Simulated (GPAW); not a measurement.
**A GW chain in GPAW: TiO2 (Anatase)**

Wanted: ground state, empty states, screening and self-energy for TiO2 (Anatase).

Method: LDA and many-body steps on it, plane waves, in GPAW 26.7.0.

**Experimental background.**

- Gap 3.3 eV: optical gap from absorption; UV-vis absorption; film (pristine sol-gel film on ITO) (“Hydrogen induced interface engineering in Fe2O3–TiO2 heterostructures for efficient charge separation for solar-driven water oxidation in photoelectrochemical cells”, 2021, pmc:8694353).

- Gap 3.2 eV: indirect optical gap from Tauc plot; UV-vis diffuse reflectance; powder (commercial anatase powder, 99.8%) (“Bi2O3 and g-C3N4 quantum dot modified anatase TiO2 heterojunction system for degradation of dyes under sunlight irradiation”, 2020, pmc:9047060).

- Gap 3.17 eV: gap from valence band edge and flat band potential; valence-band XPS and Mott-Schottky plots; film (“Enhancement of Titania Photoanode Performance by Sandwiching Copper between Two Titania Layers”, 2020, pmc:7579609).

- Gap 3.18 ± 0.03 eV: direct optical gap from Kubelka-Munk plot; UV-Vis diffuse reflectance; 300 K; powder (“Effect of Ethylene Glycol: Citric Acid Molar Ratio and pH on the Morphology, Vibrational, Optical and Electronic Properties of TiO2 and CuO Powders Synthesized by Pechini Method”, 2022, pmc:9369947).

- Gap 3.98 eV: direct quasiparticle gap around Gamma; experiment quoted from earlier work; bulk crystal (anatase, value from earlier experiment) (quoted in “Giant exciton Mott density in anatase TiO2”, 2020, arxiv:2007.10051).

This is a selection; 13 further reports are not listed.

### 1. Set-up

It takes space group I4_1/amd (No. 141, tetragonal). The conventional cell has a = 3.784 Å, b = 3.784 Å, c = 9.515 Å, α = 90.00°, β = 90.00°, γ = 90.00°. Nearest to Ti lie 6 O at 1.93 to 1.98 Å. Nearest to O lie 3 Ti at 1.93 to 1.98 Å. Farther neighbours and most contacts between anions are not listed.

The cell and positions come from the Crystallography Open Database and are kept as given unless a step says otherwise.

### 2. Ground state

This step: GPAW 26.7.0; DFT, LDA, plane waves, PAW.

The ground-state density comes first.

run.py

```python
import json
import numpy as np
from gpaw.mpi import world
from ase import Atoms
from gpaw import GPAW, PW, FermiDirac

atoms = Atoms(['Ti', 'Ti', 'O', 'O', 'O', 'O'],
    cell=[[-1.8921000000, 1.8921000000, 4.7573000000],
      [1.8921000000, -1.8921000000, 4.7573000000],
      [1.8921000000, 1.8921000000, -4.7573000000]],
    scaled_positions=[[0.0000000000, 0.0000000000, 0.0000000000],
      [0.7500000000, 0.2500000000, 0.5000000000],
      [0.2081000000, 0.2081000000, 0.0000000000],
      [0.9581000000, 0.4581000000, 0.5000000000],
      [0.5419000000, 0.0419000000, 0.5000000000],
      [0.7919000000, 0.7919000000, 0.0000000000]],
    pbc=(True, True, True))
calc = GPAW(mode=PW(600),
    xc='LDA',
    kpts={'size': (8, 8, 8), 'gamma': True},
    occupations=FermiDirac(0.001),
    nbands=-9,
    convergence={'density': 1e-6, 'bands': -3},
    maxiter=100,
    txt='gs.txt')
atoms.calc = calc
res = {'energy': atoms.get_potential_energy()}
kpts = calc.get_ibz_k_points()
res['kpts'] = kpts
res['eigenvalues'] = [calc.get_eigenvalues(kpt=k) for k in range(len(kpts))]
res['n_electrons'] = calc.get_number_of_electrons()
calc.write('gs.gpw')

if world.rank == 0:
    with open('result.json', 'w') as f:
        json.dump(res, f, default=lambda x: x.tolist())
```

On the command line:

```sh
mpirun -n 8 gpaw python run.py
```

Log:

```text
__  _  _
 | _ |_)|_||  |
 |__||  | ||/\| - 26.7.0

Input parameters:
  mode=PW(ecut=600.0),
  convergence={'density': 1e-06, 'bands': -3},
  kpts=MonkhorstPack(size=(8, 8, 8), gamma=True),
  maxiter=100,
  nbands=-9,
  occupations=Occupations(name='fermi-dirac', width=0.001, fixmagmom=False),
  xc=XC(name='LDA')
  [... matrices ...]
Diagonalizing LCAO Hamiltonian
Converting LCAO to pw mode

       O

         O

         Ti

       O O

       Ti

Atoms  # Å, Bohr magnetons
|   | symbol |         x |         y |        z |    initial magnetic moments |
| 0 |     Ti |  0.000000 |  0.000000 | 0.000000 | ( 0.0000,  0.0000,  0.0000) |
| 1 |     Ti |  0.000000 |  1.892100 | 2.378650 | ( 0.0000,  0.0000,  0.0000) |
| 2 |      O |  0.000000 | -0.000000 | 1.979988 | ( 0.0000,  0.0000,  0.0000) |
| 3 |      O |  0.000000 |  1.892100 | 4.358638 | ( 0.0000,  0.0000,  0.0000) |
| 4 |      O |  0.000000 |  1.892100 | 0.398662 | ( 0.0000,  0.0000,  0.0000) |
| 5 |      O | -0.000000 |  0.000000 | 7.534612 | ( 0.0000,  0.0000,  0.0000) |

Unit cell  # Å
| periodic |         x |         y |         z |  lengths |     angles |
|      yes | -1.892100 |  1.892100 |  4.757300 | 5.458204 | 139.434593 |
|      yes |  1.892100 | -1.892100 |  4.757300 | 5.458204 | 139.434593 |
|      yes |  1.892100 |  1.892100 | -4.757300 | 5.458204 |  58.712803 |

Number of symmetries: 8
Symmetry operations  # r_c * U_cc + t_c -> r_c
|   | kind |            matrix            |
| 0 |  σ   |  1, 1, 1,  0, 0,-1,  0,-1, 0 |
| 1 |  E   |  1, 0, 0,  0, 1, 0,  0, 0, 1 |
| 2 |  C2  |  0, 1, 0,  1, 0, 0, -1,-1,-1 |
| 3 |  S4  |  0, 0, 1, -1,-1,-1,  0, 1, 0 |
| 4 |  σ   |  0, 0,-1,  1, 1, 1, -1, 0, 0 |
| 5 |  C2  |  0,-1, 0, -1, 0, 0,  0, 0,-1 |
| 6 |  C2  | -1, 0, 0,  0,-1, 0,  1, 1, 1 |
| 7 |  S4  | -1,-1,-1,  0, 0, 1,  1, 0, 0 |

BZ-sampling:
  Number of BZ points: 512
  Number of IBZ points: 59

  Monkhorst-Pack size: [8, 8, 8]
  Monkhorst-Pack shift: [0.0625, 0.0625, 0.0625]

K-points  # in reciprocal-cell coordinates
|     |                                coordinates |     weight |
|   0 | (  0.00000000,   0.00000000,   0.00000000) | 0.00195312 |
|   1 | (  0.12500000,  -0.12500000,   0.00000000) | 0.00781250 |
|   2 | (  0.12500000,  -0.12500000,   0.12500000) | 0.00781250 |
|   3 | (  0.12500000,   0.00000000,   0.00000000) | 0.01562500 |
|   4 | (  0.12500000,   0.12500000,  -0.12500000) | 0.00390625 |
|   5 | (  0.25000000,  -0.25000000,   0.00000000) | 0.00781250 |
|   6 | (  0.25000000,  -0.25000000,   0.12500000) | 0.01562500 |
|   7 | (  0.25000000,  -0.25000000,   0.25000000) | 0.00781250 |
|   8 | (  0.25000000,  -0.12500000,   0.00000000) | 0.03125000 |
|   9 | (  0.25000000,  -0.12500000,   0.12500000) | 0.01562500 |
| ... |                                            |            |
|  58 | (  0.50000000,   0.50000000,   0.50000000) | 0.00195312 |

Plane wave coefficients: 2299
Cutoff: 600.0 eV

Spin-components: 1 (collinear spins)
Bands:           33
Projectors:      32
Spin-degeneracy: 2
Datatype:        complex128

  Storage: CPU
  Wave functions: 71_618_448 bytes (8_952_306 per core)
  Projectors: 56_426_656 bytes (7_053_332 per core)
  [... matrices ...]
Parallelization:
  kpt:    8
  domain: 1
  band:   1

Density:
  Valence electrons: 48.0
  Components: 1
  Grid points: [32 32 32]
  Charge: 0.0  # |e|

Potential:
  Grid points: [32 32 32]

species:
  Ti:
    name:    Titanium
    Z:       22.0
    valence: 12
    core:    10
    charge:  0.0  # [|e|]
    compensation charges:
      type: gauss
      rc: 0.38  # [Å]
      lmax: 2
    cutoffs:
      filter: 2.23  # [Å]
      core: 1.02  # [Å]
    projectors
    | kind |    occ | energy [eV] | rcut [Å] |
    |   3s |  2.000 |     -62.257 |    1.270 |
    |   4s |  2.000 |      -4.593 |    1.270 |
    |   3p |  6.000 |     -38.791 |    1.058 |
    |   4p |  0.000 |      -1.536 |    1.058 |
    |   3d |  2.000 |      -4.463 |    1.058 |
    |    d |        |      22.748 |    1.058 |

    Using partial waves for Ti as LCAO basis

  O:
    name:    Oxygen
    Z:       8.0
    valence: 6
    core:    2
    charge:  0.0  # [|e|]
    compensation charges:
      type: gauss
      rc: 0.21  # [Å]
      lmax: 2
    cutoffs:
      filter: 1.17  # [Å]
      core: 0.83  # [Å]
    projectors
    | kind |    occ | energy [eV] | rcut [Å] |
    |   2s |  2.000 |     -23.752 |    0.688 |
    |   2p |  4.000 |      -9.195 |    0.598 |
    |    s |        |       3.459 |    0.688 |
    |    p |        |      18.016 |    0.598 |
    |    d |        |       0.000 |    0.619 |

    Using partial waves for O as LCAO basis

Reference energy: -54459.530392  # eV

eigensolver:
  PPCG
  Converge bands: -3
  niter=2

density mixing:
  MSR1-Mixer
  Pratt-step length: 0.05
  Maximum mixing coefficient: 0.75
  Old densities: 10
  SVD Regularization: 0.005
  Good broyden scale: 1.0
  Trust region scale: 1.0
  Backstep threshold: 4.0
  History deletion threshold: 6.0
  Fourier metric: weight=20.0, sigma=0.015

occupation numbers:
  Fermi-Dirac:
    width: 0.0010  # eV

poisson solver:
  ecut: 4800.0  # eV

xc functional:
  name: None

Initialization done in: 3.553 s

convergence criteria:
- Maximum integral of absolute [dens]ity change: 1e-06 electrons / valence electron
- Maximum [total energy] change in last 3 cyles: 0.0005 eV / valence electron
- Maximum integral of absolute [eigenst]ate change: 4e-08 eV^2 / valence electron
maximum number of iterations: 100

SCF iterations
|iter     |     time |      energy | eigst |  dens |
|iter:   1|  |  -66.217887 | +0.36 |       |
|iter:   2|  |  -63.303742 | -0.94 | -0.79 |
|iter:   3|  |  -57.766528 | +0.38 | -0.85 |
|iter:   4|  |  -57.293538 | -0.72 | -1.34 |
|iter:   5|  |  -57.238162 | -1.67 | -1.63 |
|iter:   6|  |  -57.227462 | -2.93 | -2.09 |
|iter:   7|  |  -57.227236c| -3.57 | -2.86 |
|iter:   8|  |  -57.227197c| -4.92 | -3.35 |
|iter:   9|  |  -57.227198c| -6.32 | -4.12 |
|iter:  10|  |  -57.227198c| -7.29 | -4.72 |
|iter:  11|  |  -57.227198c| -7.46c| -5.02 |
|iter:  12|  |  -57.227198c| -7.80c| -5.60 |
|iter:  13|  |  -57.227198c| -8.73c| -6.11c|

Converged in 13 steps
SCF loop duration: 13.586 s (1.045 s/step)
Energy contributions relative to reference atoms: (reference = -54459.530392)
  [... matrices ...]
Energy contributions:
  Kinetic:          51.147921
  Coulomb:         -61.216201
  Zero:              0.848648
  External:          0.000000
  Xc:              -48.007566
  Entropy:          -0.000000
  Spinorbit:         0.000000
  ----------------------------
  Free energy:     -57.227198
  Extrapolated:    -57.227198

dipole moment: (-26.558459, -6.891311, 11.219454)  # |e|*Ang

Fermi level: 4.455
Eigenvalues  # (at kpt = [0.000, 0.000, 0.000])
| band index |      eig [eV] | occ [0-2] |
|          0 |       -51.954 |     2.000 |
|        ... |               |           |
|         16 |         1.634 |     2.000 |
|         17 |         1.634 |     2.000 |
|         18 |         1.700 |     2.000 |
|         19 |         2.986 |     2.000 |
|         20 |         2.987 |     2.000 |
|         21 |         2.987 |     2.000 |
|         22 |         3.269 |     2.000 |
|         23 |         3.269 |     2.000 |
|         24 |         5.783 |     0.000 |
[...]
|         28 |         7.743 |     0.000 |
|         29 |         7.743 |     0.000 |
|         30 |         8.866 |     0.000 |
|         31 |         9.145 |     0.000 |
|         32 |        10.026 |     0.000 |

Gap: 2.066 eV
Transition (v -> c):
  (s=0, k=15, n=23, [0.38, -0.38, 0.00]) -> (s=0, k=0, n=24, [0.00, 0.00, 0.00])
Direct/indirect transitions are different
Direct gap: 2.376 eV
Transition at: (s=0, k=13, n=23, [0.25, 0.25, -0.25])
# Writing to gs.gpw (mode='')
  [... matrices ...]
```

The job ended after 19 s (8 MPI ranks of Arm Neoverse V2, shared host; peak memory 2 GiB).

This step gave:

| Quantity | Value |
| --- | --- |
| total energy | -57.2272 eV |
| gap | 2.066 eV |
| k of the valence top | 0.375, -0.375, 0 |
| k of the conduction bottom | 0, 0, 0 |
| least direct gap | 2.376 eV |

The gap is indirect, with the least direct gap 0.31 eV higher.

### 3. Bands along the symmetry lines

Levels along a band path, at the cheap level, show where the edges lie and whether the meshes to come will hold them.

run.py

```python
import json
import numpy as np
from gpaw.mpi import world
from gpaw import GPAW

path = [[0.000000, 0.000000, 0.000000],
    [0.000000, 0.000000, 0.062500],
    [0.000000, 0.000000, 0.125000],
    [0.000000, 0.000000, 0.187500],
    [0.000000, 0.000000, 0.250000],
    [0.000000, 0.000000, 0.312500],
    [0.000000, 0.000000, 0.375000],
    [0.000000, 0.000000, 0.437500],
    [0.000000, 0.000000, 0.500000],
    [0.031250, 0.031250, 0.468750],
    [0.062500, 0.062500, 0.437500],
    [0.093750, 0.093750, 0.406250],
    [0.125000, 0.125000, 0.375000],
    [0.156250, 0.156250, 0.343750],
    [0.187500, 0.187500, 0.312500],
    [0.218750, 0.218750, 0.281250],
    [0.250000, 0.250000, 0.250000],
    [0.218750, 0.281250, 0.218750],
    [0.187500, 0.312500, 0.187500],
    [0.156250, 0.343750, 0.156250],
    [0.125000, 0.375000, 0.125000],
    [0.093750, 0.406250, 0.093750],
    [0.062500, 0.437500, 0.062500],
    [0.031250, 0.468750, 0.031250],
    [0.000000, 0.500000, 0.000000],
    [0.000000, 0.437500, 0.000000],
    [0.000000, 0.375000, 0.000000],
    [0.000000, 0.312500, 0.000000],
    [0.000000, 0.250000, 0.000000],
    [0.000000, 0.187500, 0.000000],
    [0.000000, 0.125000, 0.000000],
    [0.000000, 0.062500, 0.000000],
    [0.000000, 0.000000, 0.000000],
    [0.062500, 0.062500, -0.062500],
    [0.125000, 0.125000, -0.125000],
    [0.187500, 0.187500, -0.187500],
    [0.250000, 0.250000, -0.250000],
    [0.312500, 0.312500, -0.312500],
    [0.375000, 0.375000, -0.375000],
    [0.437500, 0.437500, -0.437500],
    [0.500000, 0.500000, -0.500000],
    [0.473693, 0.526307, -0.473693],
    [0.447387, 0.552613, -0.447387],
    [0.421080, 0.578920, -0.421080],
    [0.394773, 0.605227, -0.394773],
    [0.368467, 0.631533, -0.368467],
    [0.342160, 0.657840, -0.342160],
    [0.315853, 0.684147, -0.315853],
    [0.289546, 0.710454, -0.289546],
    [-0.289546, 0.289546, 0.289546],
    [-0.253353, 0.253353, 0.253353],
    [-0.217160, 0.217160, 0.217160],
    [-0.180967, 0.180967, 0.180967],
    [-0.144773, 0.144773, 0.144773],
    [-0.108580, 0.108580, 0.108580],
    [-0.072387, 0.072387, 0.072387],
    [-0.036193, 0.036193, 0.036193],
    [0.000000, 0.000000, 0.000000],
    [0.000000, 0.000000, 0.500000],
    [-0.009887, 0.009887, 0.500000],
    [-0.019773, 0.019773, 0.500000],
    [-0.029660, 0.029660, 0.500000],
    [-0.039546, 0.039546, 0.500000],
    [-0.049433, 0.049433, 0.500000],
    [-0.059320, 0.059320, 0.500000],
    [-0.069206, 0.069206, 0.500000],
    [-0.079093, 0.079093, 0.500000],
    [0.500000, 0.500000, -0.079093],
    [0.500000, 0.500000, -0.131706],
    [0.500000, 0.500000, -0.184320],
    [0.500000, 0.500000, -0.236933],
    [0.500000, 0.500000, -0.289546],
    [0.500000, 0.500000, -0.342160],
    [0.500000, 0.500000, -0.394773],
    [0.500000, 0.500000, -0.447387],
    [0.500000, 0.500000, -0.500000]]
calc = GPAW('gs.gpw').fixed_density(kpts=path,
    symmetry='off',
    nbands=34,
    convergence={'bands': 30},
    txt='bands.txt')
res = {}
kpts = calc.get_ibz_k_points()
res['kpts'] = kpts
res['eigenvalues'] = [calc.get_eigenvalues(kpt=k) for k in range(len(kpts))]
res['n_electrons'] = calc.get_number_of_electrons()

if world.rank == 0:
    with open('result.json', 'w') as f:
        json.dump(res, f, default=lambda x: x.tolist())
```

On the command line:

```sh
mpirun -n 8 gpaw python run.py
```

Log:

```text
Diagonalizing LCAO Hamiltonian
Converting LCAO to pw mode
convergence criteria:
- Maximum integral of absolute [eigenst]ate change: 4e-08 eV^2 / valence electron
maximum number of iterations: 100

SCF iterations
|iter     |     time |      energy | eigst |  dens |
|iter:   1|  |             | +0.20 |       |
|iter:   2|  |             | -1.69 |       |
|iter:   3|  |             | -2.79 |       |
|iter:   4|  |             | -4.22 |       |
|iter:   5|  |             | -5.36 |       |
|iter:   6|  |             | -6.62 |       |
|iter:   7|  |             | -7.50c|       |
SCF steps: 7
  __  _  _
 | _ |_)|_||  |
 |__||  | ||/\| - 26.7.0

Input parameters:
  mode=PW(ecut=600.0),
  convergence={'bands': 30},
  gpts=array([32, 32, 32]),
  kpts=KPoints(kpts=array([[ 0.      ,  0.      ,  0.      ],
         [ 0.      ,  0.      ,  0.0625  ],
         [ 0.      ,  0.      ,  0.125   ],
         [ 0.      ,  0.      ,  0.1875  ],
[...]
[ 0.473693,  0.526307, -0.473693],
         [ 0.447387,  0.552613, -0.447387],
[...]
[ 0.394773,  0.605227, -0.394773],
         [ 0.368467,  0.631533, -0.368467],
[...]
[ 0.315853,  0.684147, -0.315853],
         [ 0.289546,  0.710454, -0.289546],
         [-0.289546,  0.289546,  0.289546],
         [-0.253353,  0.253353,  0.253353],
         [-0.21716 ,  0.21716 ,  0.21716 ],
         [-0.180967,  0.180967,  0.180967],
         [-0.144773,  0.144773,  0.144773],
         [-0.10858 ,  0.10858 ,  0.10858 ],
         [-0.072387,  0.072387,  0.072387],
         [-0.036193,  0.036193,  0.036193],
[...]
[-0.009887,  0.009887,  0.5     ],
         [-0.019773,  0.019773,  0.5     ],
         [-0.02966 ,  0.02966 ,  0.5     ],
         [-0.039546,  0.039546,  0.5     ],
         [-0.049433,  0.049433,  0.5     ],
         [-0.05932 ,  0.05932 ,  0.5     ],
         [-0.069206,  0.069206,  0.5     ],
         [-0.079093,  0.079093,  0.5     ],
         [ 0.5     ,  0.5     , -0.079093],
         [ 0.5     ,  0.5     , -0.131706],
         [ 0.5     ,  0.5     , -0.18432 ],
         [ 0.5     ,  0.5     , -0.236933],
         [ 0.5     ,  0.5     , -0.289546],
         [ 0.5     ,  0.5     , -0.34216 ],
         [ 0.5     ,  0.5     , -0.394773],
         [ 0.5     ,  0.5     , -0.447387],
         [ 0.5     ,  0.5     , -0.5     ]])),
  maxiter=100,
  nbands=34,
  occupations=Occupations(name='fermi-dirac', width=0.001, fixmagmom=False),
  parallel={},
  symmetry=Symmetry(point_group=False, time_reversal=False),
  xc=XC(name='LDA')
```

Elapsed: 15 s, on 8 MPI ranks; peak memory 2 GiB; 2 min of CPU time.

Numbers from this step:

* gap: 2.020 eV
* k of the valence top: 0, 0, 0.4375
* k of the conduction bottom: 0, 0, 0
* least direct gap: 2.376 eV

The gap is 2.020 eV, −0.047 eV from the run before at this level.

The electronic bands at the labelled points (eV, zero at the top of the highest filled band):

```csv
point,band 21,band 22,band 23,band 24,band 25,band 26,band 27,band 28
Γ,-0.78,-0.78,-0.49,-0.49,2.02,2.79,3.94,3.94
halfway,-1.86,-0.99,-0.62,-0.26,2.92,3.09,3.46,3.70
X,-2.11,-2.11,-0.05,-0.05,3.30,3.30,3.80,3.80
halfway,-1.84,-1.84,-0.15,-0.15,3.38,3.38,3.73,3.73
P,-1.63,-1.63,-0.26,-0.26,3.54,3.54,3.57,3.57
halfway,-1.92,-0.99,-0.61,-0.37,3.10,3.23,3.64,3.66
N,-2.01,-0.99,-0.85,-0.65,3.18,3.50,3.53,3.63
halfway,-1.40,-0.82,-0.79,-0.53,2.90,3.18,3.29,3.57
Γ,-0.78,-0.78,-0.49,-0.49,2.02,2.79,3.94,3.94
halfway,-1.09,-1.09,-0.25,-0.25,2.13,2.67,3.78,3.78
M,-1.28,-1.28,-0.14,-0.14,2.39,2.39,3.73,3.73
halfway,-1.34,-0.73,-0.63,-0.58,2.66,3.15,3.37,3.50
S,-1.22,-0.95,-0.94,-0.83,3.15,3.43,3.54,3.60
jump to S0,-1.22,-0.95,-0.94,-0.83,3.15,3.43,3.54,3.60
halfway,-1.54,-0.95,-0.84,-0.58,3.06,3.27,3.30,3.59
Γ,-0.78,-0.78,-0.49,-0.49,2.02,2.79,3.94,3.94
jump to X,-2.11,-2.11,-0.05,-0.05,3.30,3.30,3.80,3.80
halfway,-2.07,-2.07,-0.06,-0.06,3.29,3.29,3.78,3.78
R,-1.95,-1.95,-0.09,-0.09,3.27,3.27,3.74,3.74
jump to G,-1.95,-1.95,-0.09,-0.09,3.27,3.27,3.74,3.74
halfway,-1.12,-1.12,-0.55,-0.55,2.99,2.99,3.51,3.51
M,-1.28,-1.28,-0.14,-0.14,2.39,2.39,3.73,3.73
```

### 4. Empty states on the mesh, 6×6×6 mesh, 239 bands

The sums over transitions need many empty states on a uniform mesh; this step solves for them.

run.py

```python
import json
import numpy as np
from gpaw.mpi import world
from gpaw import GPAW

calc = GPAW('gs.gpw').fixed_density(kpts={'size': (6, 6, 6), 'gamma': True},
    parallel={'domain': 1, 'band': 1},
    txt='nscf.txt')
calc.diagonalize_full_hamiltonian(nbands=239)
calc.write('full.gpw', mode='all')
res = {}
kpts = calc.get_ibz_k_points()
res['kpts'] = kpts
res['eigenvalues'] = [calc.get_eigenvalues(kpt=k) for k in range(len(kpts))]
res['n_electrons'] = calc.get_number_of_electrons()

if world.rank == 0:
    with open('result.json', 'w') as f:
        json.dump(res, f, default=lambda x: x.tolist())
```

On the command line:

```sh
mpirun -n 8 gpaw python run.py
```

Log:

```text
Diagonalizing LCAO Hamiltonian
Converting LCAO to pw mode
convergence criteria:
- Maximum integral of absolute [eigenst]ate change: 4e-08 eV^2 / valence electron
maximum number of iterations: 100

SCF iterations
|iter     |     time |      energy | eigst |  dens |
|iter:   1|  |             | +0.21 |       |
|iter:   2|  |             | -1.70 |       |
|iter:   3|  |             | -2.86 |       |
[...]
|iter:   8|  |             | -6.94 |       |
|iter:   9|  |             | -7.31 |       |
|iter:  10|  |             | -7.63c|       |
SCF steps: 10
  __  _  _
 | _ |_)|_||  |
 |__||  | ||/\| - 26.7.0

Input parameters:
  mode=PW(ecut=600.0),
  convergence={'density': 1e-06, 'bands': -3},
  gpts=array([32, 32, 32]),
  kpts=MonkhorstPack(size=(6, 6, 6), gamma=True),
  maxiter=100,
  nbands=33,
  occupations=Occupations(name='fermi-dirac', width=0.001, fixmagmom=False),
  parallel={'domain': 1, 'band': 1},
  xc=XC(name='LDA')
Matrix size: 2299x2299
# Writing to full.gpw (mode='all')
  [... matrices ...]

timing:  # [seconds]
  Total: 47.846  # ━━━━━━━━━━━━━━━━━━━━━━━━━━━━━━━━━━━━━━━━━━━━━━━━━━━━━━━━━━
```

It took 57 s on 8 MPI ranks; peak memory 5.3 GiB; 7.6 min of CPU time.

This step gave:

| Quantity | Value |
| --- | --- |
| gap | 2.069 eV |
| k of the valence top | 0.5, 0.5, 0 |
| k of the conduction bottom | 0, 0, 0 |
| least direct gap | 2.388 eV |
| k points computed | 30 |
| lowest point of the top converged band, above the valence top | 113.9824 eV |

On this mesh the gap is 2.069 eV.

[end of part 1 of 2]

[Paths, hosts, dates, memory and timing lines, banners, echoed tables and standing remarks are left out of the program output.]

[Logs are printed without paths, hosts, clocks, repeated set-up lines and the standing remarks that a program may print on its own settings, such as how far it seeks lower states.]

[Runs of the session that timed out or met a known fault of the program may be left out.]

[Hosts, paths, dates, database ids (printed as entryN), source tags and the programs' standing remarks are cut or masked in the printed files.]
